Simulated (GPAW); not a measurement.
## How CaS (Oldhamite) absorbs and reflects light

Aim: the dielectric function of CaS (Oldhamite), and the optical constants that follow from it. The cell comes from an older database entry, whose edges can differ from later determinations, mostly by under a per cent.

Main program and level: GPAW 26.7.0; DFT, RPBE, plane-wave PAW (GPAW data sets), scalar-relativistic, RPA, optical limit.

Report form: the programs' logs are mostly left out.

The database entry behind the starting cell differs from later determinations by our own check (0.1 to 0.3 % short, probably kX units), so it need not match the best structure at ambient conditions.

### Step 1. The starting structure

Symmetry: Fm-3m, No. 225, cubic system. The conventional cell has a = 5.686 Å, b = 5.686 Å, c = 5.686 Å, α = 90.00°, β = 90.00°, γ = 90.00°. Nearest to Ca lie 6 S at 2.84 Å. Nearest to S lie 6 Ca at 2.84 Å. Farther neighbours and most contacts between anions are not listed.

### Step 2. Ground state

The self-consistent density comes first; it also tells whether there is a gap, which decides the occupations and the need for a Drude term.

This step: DFT, RPBE, plane-wave PAW (GPAW data sets), scalar-relativistic, ground state (GPAW 26.7.0).

gs.py reads:

```python
from ase import Atoms
from ase.dft.bandgap import bandgap
from gpaw import GPAW, PW, FermiDirac

atoms = Atoms(['Ca', 'S'],
              cell=[[0.000000000000, 2.843000000000, 2.843000000000],
                    [2.843000000000, 0.000000000000, 2.843000000000],
                    [2.843000000000, 2.843000000000, 0.000000000000]],
              scaled_positions=[[0.000000000000, 0.000000000000, 0.000000000000],
                                [0.500000000000, 0.500000000000, 0.500000000000]],
              pbc=[True, True, True])
atoms.calc = GPAW(mode=PW(400), xc='RPBE', kpts={'size': (7, 7, 7), 'gamma': True},
                  occupations=FermiDirac(0.05), maxiter=150, txt='gs.txt')
print('energy (eV)', atoms.get_potential_energy())
print('Fermi level (eV)', atoms.calc.get_fermi_level())
print('valence electrons', atoms.calc.get_number_of_electrons())
print('gap (eV)', bandgap(atoms.calc, output=None)[0])
print('direct gap (eV)', bandgap(atoms.calc, direct=True, output=None)[0])
atoms.calc.write('gs.gpw')
```

Launch:

```sh
$ OMP_NUM_THREADS=1 python gs.py
```

The job ended after 4.3 s (1 thread of Arm Neoverse V1, shared host; peak memory 0.15 GiB).

Numbers from this step:

- energy: -9.818 eV
- Fermi energy: 5.920 eV
- gap on the k-mesh: 3.006 eV
- direct gap on the mesh: 3.891 eV
- electrons: 16

There is a gap, 3.01 eV on this mesh (points off the mesh can give less), so no carriers' term is needed.

### Step 3. Bands for the response

At the fixed density, many empty bands are solved on the mesh of the response, since the spectrum sums over them.

This step: DFT, RPBE, plane-wave PAW (GPAW data sets), scalar-relativistic, bands at fixed density (GPAW 26.7.0).

nscf.py reads:

```python
from ase.dft.bandgap import bandgap
from gpaw import GPAW, FermiDirac

calc = GPAW('gs.gpw').fixed_density(kpts={'size': (16, 16, 16), 'gamma': True}, nbands=38, convergence={'bands': 32},
                                    occupations=FermiDirac(0.001), txt='nscf.txt')
print('gap (eV)', bandgap(calc, output=None)[0])
print('direct gap (eV)', bandgap(calc, direct=True, output=None)[0])
print('top band over the Fermi level (eV)', min(calc.get_eigenvalues(kpt=k)[31] for k in range(len(calc.get_ibz_k_points()))) - calc.get_fermi_level())
calc.write('full.gpw', mode='all')
```

Launch:

```sh
$ OMP_NUM_THREADS=1 python nscf.py
```

It took 81 s on 1 thread; peak memory 0.24 GiB.

Read-outs, printed or worked out from the files:

- gap on the k-mesh: 2.497 eV
- direct gap on the mesh: 3.299 eV

### Step 4. Dielectric function, RPA

Local fields let the induced charge screen the field inside the cell, which as a rule lowers ε, most along directions where the density is uneven.

This step: DFT, RPBE, plane-wave PAW (GPAW data sets), scalar-relativistic, RPA, optical limit (GPAW 26.7.0).

df.py reads:

```python
from gpaw.response.df import DielectricFunction

df = DielectricFunction('full.gpw', frequencies={'type': 'nonlinear', 'domega0': 0.03, 'omega2': 8},
                        ecut=30,
                        eta=0.15,
                        nbands=32,
                        txt='df.txt')
for direction in ['x']:
    df.get_dielectric_function(xc='RPA', direction=direction, filename=f'df_{direction}.csv')
```

Launch:

```sh
$ OMP_NUM_THREADS=1 python df.py
```

The job ended after 12 s (1 thread; peak memory 0.23 GiB).

Numbers from this step:

- electronic dielectric constant ε∞, mean over x, y and z (by symmetry where fewer were run): 4.543
- main peak of Im epsilon, first axis: 6.257 eV

Some rows of df_x.csv (energy; Re and Im without local fields; Re and Im with them):

```text
0.000000, 5.231283, -0.000000, 4.542467, -0.000000
0.555532, 5.269432, 0.020955, 4.571971, 0.016193
1.143969, 5.400296, 0.047177, 4.672908, 0.036303
1.768324, 5.672283, 0.087580, 4.881345, 0.066797
2.431988, 6.214929, 0.173025, 5.291834, 0.129642
3.138794, 7.580455, 0.615386, 6.296568, 0.442591
3.893091, 7.922850, 3.327704, 6.650908, 2.308336
4.699832, 6.688165, 5.068926, 6.013177, 3.859273
5.564682, 5.061244, 6.792179, 4.845803, 5.350599
6.494155, 2.179190, 6.671490, 2.506398, 5.501778
7.495775, 0.335348, 6.643640, 1.112695, 5.896243
8.578281, -1.424136, 3.676117, -0.894968, 3.511714
9.751884, -0.781168, 1.606058, -0.779378, 1.487795
11.028587, 0.271998, 1.833123, 0.294369, 1.309366
12.422601, -0.884915, 1.805963, -0.014880, 1.884924
13.950874, -0.256694, 0.935363, 0.083103, 0.882395
15.633783, 0.029361, 0.610488, 0.493832, 0.699184
17.496047, 0.189109, 0.230993, 0.220235, 0.950411
19.567954, 0.614050, 0.149769, 0.458829, 0.463965
```

Values under the direct gap are tails of Lorentzian lines. Im ε, E ∥ x against photon energy; read off at these points:

photon energy (eV), Im ε, E ∥ x and a bar:
```
     0.00       0.00 
     0.50       0.01 
     1.00       0.03 
     1.50       0.05 
     2.00       0.08 
     2.50       0.14 #
     3.00       0.31 #
     3.50       1.46 #######
     4.00       2.54 ############
     4.50       3.73 ##################
     5.00       4.60 ######################
     5.50       5.09 ########################
     6.00       5.27 #########################
     6.28       6.23 ##############################
     6.50       5.50 ##########################
     7.00       5.58 ###########################
     7.50       5.90 ############################
     8.00       5.17 #########################
     8.50       3.64 ##################
     9.00       3.22 ################
     9.50       2.07 ##########
    10.00       1.40 #######
    10.50       1.38 #######
    11.00       1.33 ######
    11.50       1.59 ########
    12.00       1.78 #########
    12.26       2.00 ##########
    12.50       1.82 #########
    13.00       1.25 ######
    13.50       1.07 #####
    14.00       0.87 ####
    14.50       0.88 ####
    15.00       0.74 ####
    15.50       0.66 ###
    16.00       0.75 ####
    16.50       0.68 ###
    17.00       0.92 ####
    17.50       0.95 #####
    18.00       0.63 ###
    18.50       0.53 ###
    19.00       0.59 ###
    19.50       0.47 ##
```

The Re ε, E ∥ x by photon energy:

```csv
photon energy (eV),"Re ε, E ∥ x"
0.0,4.54
0.5,4.57
1.0,4.64
1.5,4.78
2.0,5.00
2.5,5.35
3.0,6.00
3.5,6.86
4.0,6.64
4.5,6.23
5.0,5.65
5.5,5.00
6.0,4.02
6.5,2.52
7.0,2.05
7.5,1.09
8.0,-0.551
8.5,-0.968
9.0,-1.16
9.5,-1.10
10.0,-0.341
10.5,0.0834
11.0,0.269
11.5,0.525
12.0,0.504
12.5,-0.0804
13.0,-0.199
13.5,-0.0160
14.0,0.108
14.5,0.246
15.0,0.196
15.5,0.462
16.0,0.518
16.5,0.515
17.0,0.689
17.5,0.219
18.0,0.282
18.5,0.422
19.0,0.426
19.5,0.456
```

The loss function −Im 1/ε at q → 0, E ∥ x has structure finer than the step of the table below, so its rows give means over 0.5 eV, whole bins alone (the curve runs from 0 to 19.9 eV). Peaks (eV: height): 10.17: 0.733, 15.15: 1.31, 18.05: 1.35, 19.09: 1.20.

Values under the direct gap are tails of Lorentzian lines. The loss function −Im 1/ε at q → 0, E ∥ x by energy loss; means over each step:

energy loss (eV), loss function −Im 1/ε at q → 0, E ∥ x and a bar:
```
      0.5       0.00 
      1.0       0.00 
      1.5       0.00 
      2.0       0.00 
      2.5       0.00 
      3.0       0.01 
      3.5       0.03 #
      4.0       0.05 #
      4.5       0.07 ##
      5.0       0.09 ##
      5.5       0.10 ##
      6.0       0.12 ###
      6.5       0.14 ###
      7.0       0.16 ####
      7.5       0.17 ####
      8.0       0.19 ####
      8.5       0.25 ######
      9.0       0.28 ######
      9.5       0.39 #########
     10.0       0.67 ###############
     10.5       0.71 ################
     11.0       0.69 ################
     11.5       0.57 #############
     12.0       0.52 ############
     12.5       0.55 #############
     13.0       0.77 ##################
     13.5       0.94 #####################
     14.0       1.10 #########################
     14.5       1.06 ########################
     15.0       1.23 ############################
     15.5       1.05 ########################
     16.0       0.92 #####################
     16.5       0.90 #####################
     17.0       0.72 ################
     17.5       1.02 #######################
     18.0       1.31 ##############################
     18.5       1.16 ##########################
     19.0       1.10 #########################
     19.5       1.10 #########################
```

The reflectivity at normal incidence, E ∥ x has structure finer than the step of the table below, so its rows give means over 0.5 eV, whole bins alone (the curve runs from 0 to 19.9 eV). Peaks (eV: height): 9.15: 36.8, 12.83: 22.5, 17.61: 12.4.

Table of reflectivity at normal incidence, E ∥ x by photon energy; means over each step:

photon energy (eV), reflectivity at normal incidence, E ∥ x (%) and a bar from the least value:
```
      0.5       13.1 ########
      1.0       13.4 ########
      1.5       13.9 ########
      2.0       14.6 #########
      2.5       15.8 ##########
      3.0       17.8 ############
      3.5       20.5 ###############
      4.0       21.5 ################
      4.5       22.6 #################
      5.0       23.8 ##################
      5.5       24.5 ###################
      6.0       25.4 ####################
      6.5       26.8 #####################
      7.0       27.2 ######################
      7.5       29.9 ########################
      8.0       33.8 ############################
      8.5       33.7 ############################
      9.0       34.7 #############################
      9.5       35.8 ##############################
     10.0       24.9 ###################
     10.5       16.5 ###########
     11.0       13.0 ########
     11.5       12.0 #######
     12.0       14.1 #########
     12.5       20.2 ###############
     13.0       21.0 ################
     13.5       17.5 ############
     14.0       14.5 #########
     14.5       11.6 ######
     15.0       11.4 ######
     15.5        6.7 #
     16.0        6.3 #
     16.5        5.7 
     17.0        6.0 #
     17.5       11.2 ######
     18.0        9.5 ####
     18.5        6.2 #
     19.0        6.0 #
     19.5        5.3
```

Values under the direct gap are tails of Lorentzian lines. Table of Im ε, E ∥ x by photon energy; read off at these points:

```csv
photon energy (eV),without local fields,with local fields
0.00,0,0
0.50,0.0188,0.0145
1.00,0.0401,0.0309
1.50,0.0678,0.0519
2.00,0.110,0.0831
2.50,0.188,0.140
3.00,0.423,0.307
3.50,2.09,1.46
4.00,3.68,2.54
4.50,5.00,3.73
5.00,5.90,4.60
5.50,6.48,5.09
6.00,6.57,5.27
6.23,7.68,6.23
6.28,7.61,6.23
6.50,6.67,5.50
7.00,6.58,5.58
7.50,6.64,5.90
8.00,5.60,5.17
8.50,3.83,3.64
9.00,3.25,3.22
9.50,2.10,2.07
10.00,1.67,1.40
10.50,1.81,1.38
11.00,1.82,1.33
11.50,2.35,1.59
12.00,2.36,1.78
12.50,1.69,1.82
13.00,1.11,1.25
13.50,1.04,1.07
14.00,0.934,0.874
14.50,0.823,0.884
15.00,0.577,0.735
15.50,0.628,0.661
16.00,0.530,0.753
16.50,0.476,0.676
17.00,0.510,0.920
17.50,0.230,0.946
18.00,0.199,0.629
18.50,0.217,0.527
19.00,0.175,0.591
19.50,0.153,0.471
```

At chosen wavelengths:

```csv
wavelength (nm),n,k,R (%),1/α
1550,2.15,0.006,13.3,22 µm
532,2.28,0.025,15.3,1.7 µm
450,2.37,0.041,16.6,863 nm
405,2.48,0.072,18.1,449 nm
308,2.62,0.494,21.5,50 nm
248,2.54,0.903,23.9,22 nm
193,2.09,1.371,26.9,11 nm
```

Below the direct gap, k and the depth come from the tails of the Lorentzian lines, not from transitions.

Rows near the edge hang on the gap, which this functional as a rule makes too small, and phonon-assisted absorption is left out.

### Step 5. Summary of results

```
electronic dielectric constant ε∞, mean over x, y and z (by symmetry where fewer were run) (RPA) : 4.54
main peak of Im epsilon, first axis                                                              : 6.26 eV
```

What this shows: At this level (RPBE, RPA) CaS has ε∞ = 4.54 and n = 2.15 at 1550 nm, and Im ε peaks at 6.3 eV. On the mesh the gap is 2.50 eV and the least direct gap 3.30 eV, so on this mesh the band edges lie at different points. Local fields change the static value along x from 5.23 to 4.54 (-13 %). Distinct maxima of Im ε, read by a parabola through the highest points, lie at 5.65 eV (5.5), 6.26 eV (6.2), 7.53 eV (5.9) and 12.26 eV (2.0). Excitons and phonon-assisted transitions are missing; RPBE gaps are as a rule too small, which pulls the onset down and ε∞ up. The sum runs over mesh points, so small or evenly spaced maxima can still be ripples of the mesh.

[Machine, clock and banner lines and Python warnings are left out of the logs.]

[Logs are printed without paths, hosts, clocks, repeated set-up lines and the standing remarks that a program may print on its own settings, such as how far it seeks lower states.]

[Hosts, paths, dates, database ids (printed as entryN), source tags and the programs' standing remarks are cut or masked in the printed files.]
